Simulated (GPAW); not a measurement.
Consider LiCuO2 (C2/m).

```xyz
4
Lattice="2.8529 -1.3486 0.0000 2.8529 1.3486 0.0000 -2.7086 0.0000 4.8005" Properties=species:S:1:pos:R:3 pbc="T T T"
Cu    0.0000    0.0000    0.0000
O     2.5995    0.0000    1.2104
O     0.3977    0.0000    3.5901
Li   -1.3543    0.0000    2.4002
```

Absorber: atom 4, with 4 O at 2.11 Å and 2 O at 2.12 Å (distorted octahedral, site symmetry 2/m). Method: GPAW, LDA + U (Cu 7 eV), full core hole (charged cell), 16-atom cell with 5.4 Å between holes, 3×3×3 k points, dipole transitions, Gaussian full width 0.9 eV up to 4 eV, rising linearly to 3.5 eV at 25 eV.

Where do the maxima of the Li K edge fall?

Main maxima up to 24 eV above the zero (height): 0.4 eV (0.20), 8.8 eV (3.55) and 14.1 eV (0.97). A K edge sees empty p states on the absorber. The total-energy difference plus the lowest empty eigenvalue puts the zero at 51.76 eV. The tabulated edge of the element is 54.7 eV. The functional and the charged cell's background leave an error in such absolute values: in the free atom LDA prices this hole 1.0 eV below PBE (computed apart), and PBE is itself good to a few eV.

The Li K spectrum (energy from the lowest empty level; intensity scaled to a mean of 1 over the first 20 eV; polarised curves are means over the symmetry-equivalent atoms):

```csv
E (eV),isotropic,ε ∥ x,ε ∥ y,ε ∥ z
-2.0,0.00,0.00,0.00,0.00
-1.5,0.00,0.00,0.00,0.00
-1.0,0.00,0.00,0.00,0.00
-0.5,0.02,0.02,0.03,0.01
0.0,0.13,0.12,0.17,0.10
0.5,0.20,0.18,0.25,0.17
1.0,0.11,0.08,0.17,0.08
1.5,0.03,0.01,0.06,0.02
2.0,0.00,0.00,0.01,0.00
2.5,0.00,0.00,0.00,0.00
3.0,0.00,0.00,0.00,0.00
3.5,0.00,0.00,0.00,0.00
4.0,0.01,0.00,0.00,0.03
4.5,0.08,0.03,0.05,0.16
5.0,0.29,0.12,0.29,0.44
5.5,0.76,0.31,1.01,0.96
6.0,1.45,0.66,2.11,1.60
6.5,1.97,0.93,3.01,1.96
7.0,2.14,0.96,3.39,2.07
7.5,2.35,1.32,3.40,2.32
8.0,2.85,2.47,3.31,2.77
8.5,3.40,4.01,2.98,3.21
9.0,3.52,4.83,2.31,3.43
9.5,3.04,4.40,1.51,3.22
10.0,2.37,3.50,0.88,2.75
10.5,1.90,2.90,0.54,2.27
11.0,1.57,2.52,0.42,1.78
11.5,1.23,2.02,0.41,1.25
12.0,0.93,1.45,0.51,0.83
12.5,0.79,1.03,0.72,0.61
13.0,0.81,0.84,1.01,0.57
13.5,0.90,0.76,1.34,0.60
14.0,0.96,0.67,1.62,0.61
14.5,0.95,0.53,1.75,0.57
15.0,0.86,0.38,1.69,0.50
15.5,0.74,0.28,1.50,0.44
16.0,0.62,0.23,1.23,0.40
16.5,0.52,0.21,0.95,0.39
17.0,0.43,0.21,0.69,0.40
17.5,0.38,0.22,0.49,0.42
18.0,0.35,0.24,0.36,0.45
18.5,0.35,0.26,0.28,0.50
19.0,0.36,0.29,0.26,0.54
19.5,0.37,0.30,0.26,0.56
20.0,0.38,0.32,0.27,0.56
20.5,0.39,0.32,0.28,0.55
21.0,0.38,0.33,0.29,0.53
21.5,0.38,0.34,0.30,0.51
22.0,0.39,0.37,0.30,0.50
22.5,0.40,0.41,0.31,0.49
23.0,0.41,0.45,0.31,0.47
23.5,0.42,0.48,0.31,0.46
24.0,0.41,0.50,0.30,0.44
24.5,0.41,0.50,0.29,0.42
25.0,0.40,0.49,0.29,0.41
25.5,0.39,0.46,0.29,0.40
26.0,0.38,0.43,0.31,0.40
26.5,0.38,0.40,0.33,0.40
27.0,0.38,0.37,0.35,0.41
27.5,0.38,0.35,0.38,0.42
28.0,0.39,0.34,0.41,0.43
28.5,0.40,0.33,0.44,0.44
29.0,0.42,0.33,0.47,0.45
29.5,0.43,0.33,0.50,0.45
30.0,0.43,0.34,0.52,0.45
30.5,0.44,0.35,0.54,0.44
31.0,0.44,0.37,0.55,0.42
31.5,0.45,0.39,0.55,0.39
32.0,0.44,0.42,0.54,0.37
```

The hole lies in one spin channel, while the script sums the empty states of both and takes the lower zero; where the two channels are split, this blurs and shifts the curve. The starting moments shrank to 0.00 μB or less, so this is hardly a magnetic state. The holes are only 5.4 Å apart, so the shape is probably not converged with cell size; no larger cell was run here. The mesh is coarse (0.45 Å⁻¹ between points), so small maxima may be mesh ripples. Lifetime broadening is put in by hand, and intensities beyond about 20 eV depend on it and on the partial waves; weight that the partial waves miss at high energy is lost. The structure is a computed Materials Project entry and may be a hypothetical form.

What the underlying runs cost (GPAW, LDA+U, spin-polarised, LiCuO2, cutoff 500 eV), all on 2 MPI ranks of Arm Neoverse V1, shared host:

| run | atoms | k-mesh | spectrum's k-mesh | empty bands | core hole | wall time |
| --- | --- | --- | --- | --- | --- | --- |
| SCF | 4 | 10×10×5 | – | – | – | 84 s |
| core-level spectrum | 16 | 3×3×3 | 3×3×3 | 91 | FCH | 5.1 min |

[Banner, clock and machine lines of the logs are left out without a mark of their own.]

[Logs are printed without paths, hosts, clocks, repeated set-up lines and the standing remarks that a program may print on its own settings, such as how far it seeks lower states.]

[Hosts, paths, dates, database ids (printed as entryN), source tags and the programs' standing remarks are cut or masked in the printed files.]

[Lists of maxima count a maximum above −3 eV only where it reaches 4 % of the highest in the window and stands out from its surroundings by 2 % of it (1.5 % where it reaches 55 %); shoulders and weaker maxima are passed over, and of the rest the first, up to two pre-edge ones and the few strongest are named.]
